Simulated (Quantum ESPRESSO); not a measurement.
# GaP (F-43m): phonons by level of theory, part 3 of 4

Wanted: the same phonon run on GaP (F-43m) at several levels.

Quantum ESPRESSO 7.5; DFT LDA, scalar-relativistic, plane waves, PseudoDojo norm-conserving pseudopotentials.

So far, gap on the k-mesh (eV): step 2 (a first look) 1.50; step 3 (relaxation) 1.44; step 8 (relaxing the cell and atoms, PBE, PseudoDojo NC) 1.56.

## (10) Zone-centre response, PBE, PseudoDojo NC

Level of this step: DFT PBE, scalar-relativistic, plane waves, PseudoDojo norm-conserving pseudopotentials (Quantum ESPRESSO).

It starts from a fresh copy of the ground state of step 9.

Contents of ph.in:

```
phonons
&INPUTPH
  prefix = 'x'
  outdir = './tmp'
  fildyn = 'g.dyn'
  tr2_ph = 1.0d-18
  epsil  = .true.
/
0.000000000000 0.000000000000 0.000000000000
```

The run is started by

```bash
OMP_NUM_THREADS=1 mpirun -n 4 ph.x -nk 4 -in ph.in > ph.out
```

Output:

```text
[banners, grids, parts of the stress and lines that vanish by symmetry left out]
[banner, memory and clock lines left out]
Program PHONON v.7.5

[...]
Exchange-correlation= PBE
                           (   1   4   3   4   0   0   0)
[...]
kinetic-energy cut-off    =      80.0000  Ry
     charge density cut-off    =     320.0000  Ry
     convergence threshold     =      1.0E-18
[...]
Exchange-correlation= PBE
                           (   1   4   3   4   0   0   0)
[...]
q = (   0.0000000   0.0000000   0.0000000 )
     25 Sym.Ops. (with q -> -q+G )
     G cutoff =  439.1241  (  27317 G-vectors)     FFT grid: ( 45, 45, 45)
     number of k points=    29
[...]
Mode symmetry, T_d (-43m)  point group:
[...]
Dielectric constant
[...]
End of electric fields calculation
          Dielectric constant in cartesian axis
          (      11.724629728       0.000000000      -0.000000000 )
[...]
Ey  (       -0.00000        2.19893        0.00000 )
      Ez  (        0.00000        0.00000        2.19893 )
           atom    2  P     Mean Z*:       -2.30927
      Ex  (       -2.30927        0.00000        0.00000 )
      Ey  (       -0.00000       -2.30927        0.00000 )
      Ez  (        0.00000       -0.00000       -2.30927 )
          Effective charges Sum: Mean:       -0.11034
[...]
Effective charges (d Force / dE) in cartesian axis with asr applied:
           atom    1  Ga    Mean Z*:        2.25410
[...]
atom    2  P     Mean Z*:       -2.25410
[...]
q = (    0.000000000   0.000000000   0.000000000 )
[...]
freq (    1) =      -0.013236 [THz] =      -0.441522 [cm-1]
     freq (    2) =      -0.013236 [THz] =      -0.441522 [cm-1]
     freq (    3) =      -0.013236 [THz] =      -0.441522 [cm-1]
     freq (    4) =      10.339217 [THz] =     344.879171 [cm-1]
     freq (    5) =      10.339217 [THz] =     344.879171 [cm-1]
     freq (    6) =      10.339217 [THz] =     344.879171 [cm-1]
[...]
Mode symmetry, T_d (-43m)  point group:
     freq (   1-   3) =         -0.4  [cm-1]   --> T_2  G_15 P_4   I+R
     freq (   4-   6) =        344.9  [cm-1]   --> T_2  G_15 P_4   I+R
```

Run time: 3.5 min. Hardware: 4 MPI ranks of Arm Neoverse V1, shared host; 14 min of CPU time.

Read from the output:

* miss of the charge sum rule: 0.1103 e
* largest acoustic frequency at the zone centre before the sum rule: -0.44 cm⁻¹
* highest optical zone-centre mode (no LO-TO term): 344.9 cm⁻¹
* lowest optical zone-centre mode: 344.9 cm⁻¹
* mean high-frequency dielectric constant: 11.72
* largest Born charge in size (third of the trace): 2.309 e

Born charge (rows field, columns displacement), before the sum rule (e), principal values of the symmetric part by kind of site:

```tsv
atom	atoms with these values	low	middle	high	mean
Ga1	1	2.20	2.20	2.20	2.20
P2	1	-2.31	-2.31	-2.31	-2.31
```

In full for P2:

```
-2.31  0.00  0.00
 0.00 -2.31  0.00
 0.00  0.00 -2.31
```

The acoustic modes at Γ come out as far as 0.4 cm⁻¹ from zero, where they should vanish, a small numerical error; the Born charges miss their sum rule by 0.11 e, too much: mesh or cutoff is short for the field response.

## (11) Zone-centre analysis, PBE, PseudoDojo NC

Contents of dynmat.in:

```
&INPUT
  fildyn = 'g.dyn'
  asr    = 'simple'
  fileig = 'dynmat.eig'
  lperm  = .true.
/
```

The run is started by

```bash
dynmat.x -in dynmat.in > dynmat.out
```

Output:

```text
[banners, grids, parts of the stress and lines that vanish by symmetry left out]
[banner, memory and clock lines left out]
Program DYNMAT v.7.5

     Reading Dynamical Matrix from file g.dyn
     ...Force constants read
     ...epsilon and Z* read
     A direction for q was not specified:TO-LO splitting will be absent

     Polarizability (A^3 units)
     multiply by 0.218585 for Clausius-Mossotti correction
        35.657948    0.000000   -0.000000
         0.000000   35.657948   -0.000000
[...]
IR activities are in (D/A)^2/amu units

# mode   [cm-1]    [THz]      IR
    1     -0.00   -0.0000    0.0000
    2     -0.00   -0.0000    0.0000
    3      0.00    0.0000    0.0000
    4    344.88   10.3393    5.4659
    5    344.88   10.3393    5.4659
    6    344.88   10.3393    5.4659

Electronic dielectric permittivity tensor (relative, adimensional)
[...]
... with zone-center polar mode contributions
[...]
0.000000   14.070415   -0.000000
         0.000000   -0.000000   14.070415
```

It took 0.45 s on 1 thread.

Read from the output:

| Property | Result |
| --- | --- |
| mean static dielectric constant | 14.07 |

Unit eigenvectors of the mass-weighted matrix after the sum rule; no LO-TO term. The modes at Γ (shares of kinetic energy by element, %):

```tsv
mode	frequency (cm⁻¹)	symmetry	Ga %	P %
1	0.0	acoustic	69	31
2	0.0	acoustic	69	31
3	0.0	acoustic	69	31
4	344.9	T2	31	69
5	344.9	T2	31	69
6	344.9	T2	31	69
```

With PBE and PseudoDojo NC the highest optical mode lies at 345 cm⁻¹, -5.6 % from the first level, in a cell 6.9 % larger.

## (12) A frozen mode, PBE, PseudoDojo NC

The atoms are moved along one mode, by 0.015 Å at most in any Cartesian component, and the restoring forces give its frequency without the response code: a check of the response kernel of this functional.

Contents of frozen.in:

```
&CONTROL
  calculation = 'scf'
  prefix      = 'x'
  outdir      = './tmp'
  pseudo_dir  = './pseudo'
  tprnfor     = .true.
/
&SYSTEM
  ibrav       = 0
  nat         = 2
  ntyp        = 2
  ecutwfc     = 80.0
  occupations = 'fixed'
  nbnd        = 11
/
&ELECTRONS
  conv_thr         = 1.0d-11
  mixing_beta      = 0.7
  electron_maxstep = 100
/
ATOMIC_SPECIES
 Ga     69.7230  Ga.upf
 P      30.9738  P.upf
CELL_PARAMETERS angstrom
     0.000000000    2.754131285    2.754131285
     2.754131285    0.000000000    2.754131285
     2.754131285    2.754131285    0.000000000
ATOMIC_POSITIONS crystal
 Ga    -0.001209735  -0.001209735   0.001209735
 P      0.252723182   0.252723182   0.247276818
K_POINTS automatic
 8 8 8 0 0 0
```

The run is started by

```bash
OMP_NUM_THREADS=1 mpirun -n 4 pw.x -nk 4 -in frozen.in > frozen.out
```

Output:

```text
[banners, grids, parts of the stress and lines that vanish by symmetry left out]
[banner, memory and clock lines left out]
Program PWSCF v.7.5

     Message from routine setup:
     using ibrav=0 with symmetry is DISCOURAGED, use correct ibrav instead

     G-vector sticks info

     bravais-lattice index     =            0
     lattice parameter (alat)  =       7.3604  a.u.
     unit-cell volume          =     281.9555 (a.u.)^3
     number of atoms/cell      =            2
     number of atomic types    =            2
     number of electrons       =        18.00
     number of Kohn-Sham states=           11
     kinetic-energy cutoff     =      80.0000  Ry
     charge density cutoff     =     320.0000  Ry
     scf convergence threshold =      1.0E-11
     mixing beta               =       0.7000
     number of iterations used =            8  plain     mixing
     Exchange-correlation= PBE
                           (   1   4   3   4   0   0   0)

     celldm(1)=   7.360351  celldm(2)=   0.000000  celldm(3)=   0.000000
     celldm(4)=   0.000000  celldm(5)=   0.000000  celldm(6)=   0.000000

     crystal axes: (cart. coord. in units of alat)
               a(1) = (   0.000000   0.707107   0.707107 )
               a(2) = (   0.707107   0.000000   0.707107 )
               a(3) = (   0.707107   0.707107   0.000000 )

     reciprocal axes: (cart. coord. in units 2 pi/alat)
               b(1) = ( -0.707107  0.707107  0.707107 )
               b(2) = (  0.707107 -0.707107  0.707107 )
               b(3) = (  0.707107  0.707107 -0.707107 )

     PseudoPot. # 1 for Ga read from file:
     ./pseudo/Ga.upf
     Pseudo is Norm-conserving + core correction, Zval = 13.0
     Using radial grid of 1902 points,  6 beta functions with:
                l(1) =   0
                l(2) =   0
                l(3) =   1
                l(4) =   1
                l(5) =   2
                l(6) =   2

     PseudoPot. # 2 for P  read from file:
     ./pseudo/P.upf
     Pseudo is Norm-conserving + core correction, Zval =  5.0
     Using radial grid of 1298 points,  6 beta functions with:
                l(1) =   0
                l(2) =   0
                l(3) =   1
                l(4) =   1
                l(5) =   2
                l(6) =   2

     atomic species   valence    mass     pseudopotential
     Ga               13.00    69.72300     Ga( 1.00)
     P                 5.00    30.97380     P ( 1.00)

      4 Sym. Ops. (no inversion) found

   Cartesian axes

     site n.     atom                  positions (alat units)
         1        Ga     tau(   1) = (   0.0000000   0.0000000  -0.0017108  )
         2        P      tau(   2) = (   0.3535534   0.3535534   0.3574046  )

     number of k points=    95
                       cart. coord. in units 2pi/alat
        k(    1) = (   0.0000000   0.0000000   0.0000000), wk =   0.0039062
        k(    2) = (   0.0883883   0.0883883  -0.0883883), wk =   0.0156250
        k(    3) = (   0.1767767   0.1767767  -0.1767767), wk =   0.0156250
        [... further k-points left out ...]

     Dense  grid:    27317 G-vectors     FFT dimensions: (  45,  45,  45)

     Initial potential from superposition of free atoms

     starting charge      17.9972, renormalised to      18.0000
     Starting wfcs are   13 randomized atomic wfcs

     per-process dynamical memory:    36.2 Mb

     Self-consistent Calculation

     iteration #  1     ecut=    80.00 Ry     beta= 0.70
     Davidson diagonalization with overlap
     ethr =  1.00E-02,  avg # of iterations =  3.7

     Threshold (ethr) on eigenvalues was too large:
     Diagonalizing with lowered threshold

     Davidson diagonalization with overlap
     ethr =  3.98E-04,  avg # of iterations =  2.0

     total energy              =    -166.83857470 Ry
     estimated scf accuracy    <       0.07203458 Ry

     iteration #  2     ecut=    80.00 Ry     beta= 0.70
     Davidson diagonalization with overlap
     ethr =  4.00E-04,  avg # of iterations =  2.1

     total energy              =    -166.85482889 Ry
     estimated scf accuracy    <       0.01574959 Ry

     iteration #  3     ecut=    80.00 Ry     beta= 0.70
     Davidson diagonalization with overlap
     ethr =  8.75E-05,  avg # of iterations =  2.5

     total energy              =    -166.85785174 Ry
     estimated scf accuracy    <       0.00047097 Ry

     iteration #  4     ecut=    80.00 Ry     beta= 0.70
     Davidson diagonalization with overlap
     ethr =  2.62E-06,  avg # of iterations =  6.0

     total energy              =    -166.85788652 Ry
     estimated scf accuracy    <       0.00004634 Ry

     iteration #  5     ecut=    80.00 Ry     beta= 0.70
     Davidson diagonalization with overlap
     ethr =  2.57E-07,  avg # of iterations =  2.1

     total energy              =    -166.85789581 Ry
     estimated scf accuracy    <       0.00000074 Ry

     iteration #  6     ecut=    80.00 Ry     beta= 0.70
     Davidson diagonalization with overlap
     ethr =  4.14E-09,  avg # of iterations =  4.6

     total energy              =    -166.85789643 Ry
     estimated scf accuracy    <       0.00000013 Ry

     iteration #  7     ecut=    80.00 Ry     beta= 0.70
     Davidson diagonalization with overlap
     ethr =  7.43E-10,  avg # of iterations =  2.0

     total energy              =    -166.85789646 Ry
     estimated scf accuracy    <          5.5E-09 Ry

     iteration #  8     ecut=    80.00 Ry     beta= 0.70
     Davidson diagonalization with overlap
     ethr =  3.08E-11,  avg # of iterations =  3.8

     total energy              =    -166.85789646 Ry
     estimated scf accuracy    <          1.6E-09 Ry

     iteration #  9     ecut=    80.00 Ry     beta= 0.70
     Davidson diagonalization with overlap
     ethr =  8.82E-12,  avg # of iterations =  2.0

     total energy              =    -166.85789646 Ry
     estimated scf accuracy    <          1.4E-10 Ry

     iteration # 10     ecut=    80.00 Ry     beta= 0.70
     Davidson diagonalization with overlap
     ethr =  7.52E-13,  avg # of iterations =  3.4

     total energy              =    -166.85789646 Ry
     estimated scf accuracy    <          2.4E-11 Ry

     iteration # 11     ecut=    80.00 Ry     beta= 0.70
     Davidson diagonalization with overlap
     ethr =  1.31E-13,  avg # of iterations =  1.5

     End of self-consistent calculation

          k = 0.0000 0.0000 0.0000 (  3479 PWs)   bands (ev):

    -7.3159  -7.3116  -7.3061  -7.2232  -7.2230  -5.0555   7.1387   7.2051
     7.2673   8.7630  11.0667

          k = 0.0884 0.0884-0.0884 (  3416 PWs)   bands (ev):

    -7.3206  -7.3116  -7.3051  -7.2232  -7.2229  -4.8623   5.6118   6.9252
     7.0127   9.4601  11.4085

     [... levels at further k-points left out ...]

     highest occupied, lowest unoccupied level (ev):     7.2673    8.7539

!    total energy              =    -166.85789646 Ry
     estimated scf accuracy    <          4.7E-12 Ry

     The total energy is the sum of the following terms:
     one-electron contribution =     -78.19925662 Ry
     hartree contribution      =      52.80145215 Ry
     xc contribution           =     -45.99580184 Ry
     ewald contribution        =     -95.46429015 Ry

     convergence has been achieved in  11 iterations

     Forces acting on atoms (cartesian axes, Ry/au):

     atom    1 type  1   force =    -0.00000000    0.00000000    0.00790068
     atom    2 type  2   force =     0.00000000   -0.00000000   -0.00790068

     Total force =     0.011173     Total SCF correction =     0.000000

     XML data file, charge density, pseudopotentials, collected wavefunctions
```

The job ended after 23 s (4 MPI ranks; 92 s of CPU time).

This step gave:

```yaml
gap_on_the_k_mesh: 1.487 eV
frequency_from_the_forces: 344.8 cm⁻¹
frequency_from_linear_response: 344.9 cm⁻¹
```

The forces give 344.8 cm⁻¹ against 344.9 cm⁻¹ from linear response after the sum rule.

## (13) Modes along a direction of q (0 0 1)

Contents of dynmat.in:

```
&INPUT
  fildyn = 'g.dyn'
  asr    = 'simple'
  fileig = 'dynmat.eig'
  q(1)   = 0.0
  q(2)   = 0.0
  q(3)   = 1.0
/
```

The run is started by

```bash
dynmat.x -in dynmat.in > dynmat.out
```

Output:

```text
[banner, memory and clock lines left out]
Program DYNMAT v.7.5

     Reading Dynamical Matrix from file g.dyn
     ...Force constants read
     ...epsilon and Z* read

     Polarizability (A^3 units)
     multiply by 0.218585 for Clausius-Mossotti correction
        35.657948    0.000000   -0.000000
         0.000000   35.657948   -0.000000
        -0.000000   -0.000000   35.657948

     IR activities are in (D/A)^2/amu units

# mode   [cm-1]    [THz]      IR
    1     -0.00   -0.0000    0.0000
    2      0.00    0.0000    0.0000
    3      0.00    0.0000    0.0000
    4    344.88   10.3393    5.4659
    5    344.88   10.3393    5.4659
    6    377.81   11.3265    5.4659
```

It took 0.45 s on 1 thread.

Read from the output:

* highest mode moved by the LO-TO term: 377.8 cm⁻¹

Zone-centre frequencies as printed; negative means imaginary. Modes:

```tsv
mode	frequency (cm⁻¹)
1	0
2	0
3	0
4	344.9
5	344.9
6	377.8
```

The field moves one mode, from 345 to 378 cm⁻¹; the others stay.

## (14) Relaxation, PBEsol, PseudoDojo NC

The potential files change with the level, under the same file names as before.

This step: DFT PBEsol, scalar-relativistic, plane waves, PseudoDojo norm-conserving pseudopotentials (Quantum ESPRESSO 7.5).

Contents of relax.in:

```
&CONTROL
  calculation   = 'vc-relax'
  prefix        = 'x'
  outdir        = './tmp'
  pseudo_dir    = './pseudo'
  tprnfor       = .true.
  tstress       = .true.
  forc_conv_thr = 2.0d-05
  etot_conv_thr = 1.0d-07
  nstep         = 40
/
&SYSTEM
  ibrav       = 0
  nat         = 2
  ntyp        = 2
  ecutwfc     = 96
  occupations = 'fixed'
  nbnd        = 11
/
&ELECTRONS
  conv_thr         = 1.0d-11
  mixing_beta      = 0.7
  electron_maxstep = 100
/
&IONS
/
&CELL
  press_conv_thr = 0.2
/
ATOMIC_SPECIES
 Ga     69.7230  Ga.upf
 P      30.9738  P.upf
CELL_PARAMETERS angstrom
     0.000000000    2.693731026    2.693731026
     2.693731026    0.000000000    2.693731026
     2.693731026    2.693731026    0.000000000
ATOMIC_POSITIONS crystal
 Ga     0.000000000   0.000000000   0.000000000
 P      0.250000000   0.250000000   0.250000000
K_POINTS automatic
 8 8 8 0 0 0
```

The run is started by

```bash
OMP_NUM_THREADS=1 mpirun -n 4 pw.x -nk 4 -in relax.in > relax.out
```

Output:

```text
[banners, grids, parts of the stress and lines that vanish by symmetry left out]
[banner, memory and clock lines left out]
Program PWSCF v.7.5

[...]
kinetic-energy cutoff     =      96.0000  Ry
     charge density cutoff     =     384.0000  Ry
     scf convergence threshold =      1.0E-11
[...]
energy convergence thresh.=      1.0E-07
     force convergence thresh. =      2.0E-05
     press convergence thresh. =      2.0E-01
     Exchange-correlation= PBESOL
                           (   1   4  10   8   0   0   0)
[...]
24 Sym. Ops. (no inversion) found
[...]
number of k points=    29
[...]
End of self-consistent calculation
[...]
highest occupied, lowest unoccupied level (ev):     7.9880    9.4325
!    total energy              =    -166.60384538 Ry
[...]
convergence has been achieved in   9 iterations
[...]
kinetic-energy cutoff     =      96.0000  Ry
     charge density cutoff     =     384.0000  Ry
     scf convergence threshold =      1.0E-13
[...]
press convergence thresh. =      2.0E-01
     Exchange-correlation= PBESOL
                           (   1   4  10   8   0   0   0)
[...]
24 Sym. Ops. (no inversion) found
[...]
number of k points=    29
[...]
End of self-consistent calculation
[...]
highest occupied, lowest unoccupied level (ev):     7.6000    9.1063
!    total energy              =    -166.60451709 Ry
[...]
convergence has been achieved in  12 iterations
[...]
atom    1 type  1   force =     0.00000000    0.00000000    0.00000000
     atom    2 type  2   force =     0.00000000   -0.00000000   -0.00000000
     Total force =     0.000000     Total SCF correction =     0.000000
[...]
total   stress  (Ry/bohr**3)                   (kbar)     P=        0.01
[...]
XML data file, charge density, pseudopotentials, collected wavefunctions
```

Elapsed: 39 s, on 4 MPI ranks; 2.6 min of CPU time.

Relaxation path:

```tsv
step	energy less that of the first step (eV)	largest force (eV/Å)	pressure (GPa)	volume (Å³)
1	0.0000	0.0000	2.61	39.09
2	-0.0065	0.0000	1.37	39.62
3	-0.0091	0.0000	0.09	40.20
4	-0.0091	0.0000	0.00	40.24
5	-0.0091	0.0000	0.00	40.24
6	-0.0091	0.0000	0.00	40.24
```

```tsv
conventional cell, symmetrised	before	after	change
a (Å)	5.387	5.440	+1.0 %
b (Å)	5.387	5.440	+1.0 %
c (Å)	5.387	5.440	+1.0 %
volume (Å³/atom)	19.55	20.12	+2.9 %
```

The relaxed structure:

```cif
data_structure
_symmetry_space_group_name_H-M 'P 1'
_symmetry_Int_Tables_number 1
_cell_length_a 3.8464
_cell_length_b 3.8464
_cell_length_c 3.8464
_cell_angle_alpha 60.000
_cell_angle_beta 60.000
_cell_angle_gamma 60.000
_cell_volume 40.24
loop_
_atom_site_label
_atom_site_type_symbol
_atom_site_fract_x
_atom_site_fract_y
_atom_site_fract_z
_atom_site_occupancy
Ga1 Ga 0.00000 0.00000 0.00000 1
P2 P 0.25000 0.25000 0.25000 1
```

This step gave:

* volume per atom: 20.12 Å³
* pressure: 0.001 GPa
* gap on the k-mesh: 1.506 eV

The volume changes by +2.9 % from the cell with which this run began.

## (15) Ground state, PBEsol, PseudoDojo NC

Contents of scf.in:

```
&CONTROL
  calculation = 'scf'
  prefix      = 'x'
  outdir      = './tmp'
  pseudo_dir  = './pseudo'
  tprnfor     = .true.
  tstress     = .true.
/
&SYSTEM
  ibrav       = 0
  nat         = 2
  ntyp        = 2
  ecutwfc     = 80.0
  occupations = 'fixed'
  nbnd        = 11
/
&ELECTRONS
  conv_thr         = 1.0d-12
  mixing_beta      = 0.7
  electron_maxstep = 100
/
ATOMIC_SPECIES
 Ga     69.7230  Ga.upf
 P      30.9738  P.upf
CELL_PARAMETERS angstrom
     0.000000000    2.719805880    2.719805880
     2.719805880    0.000000000    2.719805880
     2.719805880    2.719805880    0.000000000
ATOMIC_POSITIONS crystal
 Ga     0.000000000   0.000000000   0.000000000
 P      0.250000000   0.250000000   0.250000000
K_POINTS automatic
 8 8 8 0 0 0
```

The run is started by

```bash
OMP_NUM_THREADS=1 mpirun -n 4 pw.x -nk 4 -in scf.in > scf.out
```

Output:

```text
[banners, grids, parts of the stress and lines that vanish by symmetry left out]
[banner, memory and clock lines left out]
Program PWSCF v.7.5

[...]
kinetic-energy cutoff     =      80.0000  Ry
     charge density cutoff     =     320.0000  Ry
     scf convergence threshold =      1.0E-12
[...]
Exchange-correlation= PBESOL
                           (   1   4  10   8   0   0   0)
[...]
24 Sym. Ops. (no inversion) found
[...]
number of k points=    29
[...]
End of self-consistent calculation
[...]
highest occupied, lowest unoccupied level (ev):     7.6001    9.1063
!    total energy              =    -166.60447727 Ry
[...]
convergence has been achieved in  12 iterations
[...]
atom    1 type  1   force =    -0.00000000    0.00000000   -0.00000000
     atom    2 type  2   force =    -0.00000000    0.00000000   -0.00000000
     Total force =     0.000000     Total SCF correction =     0.000000
[...]
total   stress  (Ry/bohr**3)                   (kbar)     P=       -0.25
[...]
XML data file, charge density, pseudopotentials, collected wavefunctions
```

Elapsed: 9.3 s, on 4 MPI ranks; 37 s of CPU time.

Numbers from this step:

- pressure: -0.02500 GPa

[end of part 3 of 4]

[Host names and launcher messages were left out of these logs when they were recorded.]

[Logs are printed without paths, hosts, clocks, repeated set-up lines and the standing remarks that a program may print on its own settings, such as how far it seeks lower states.]

[Hosts, paths, dates, database ids (printed as entryN), source tags and the programs' standing remarks are cut or masked in the printed files.]
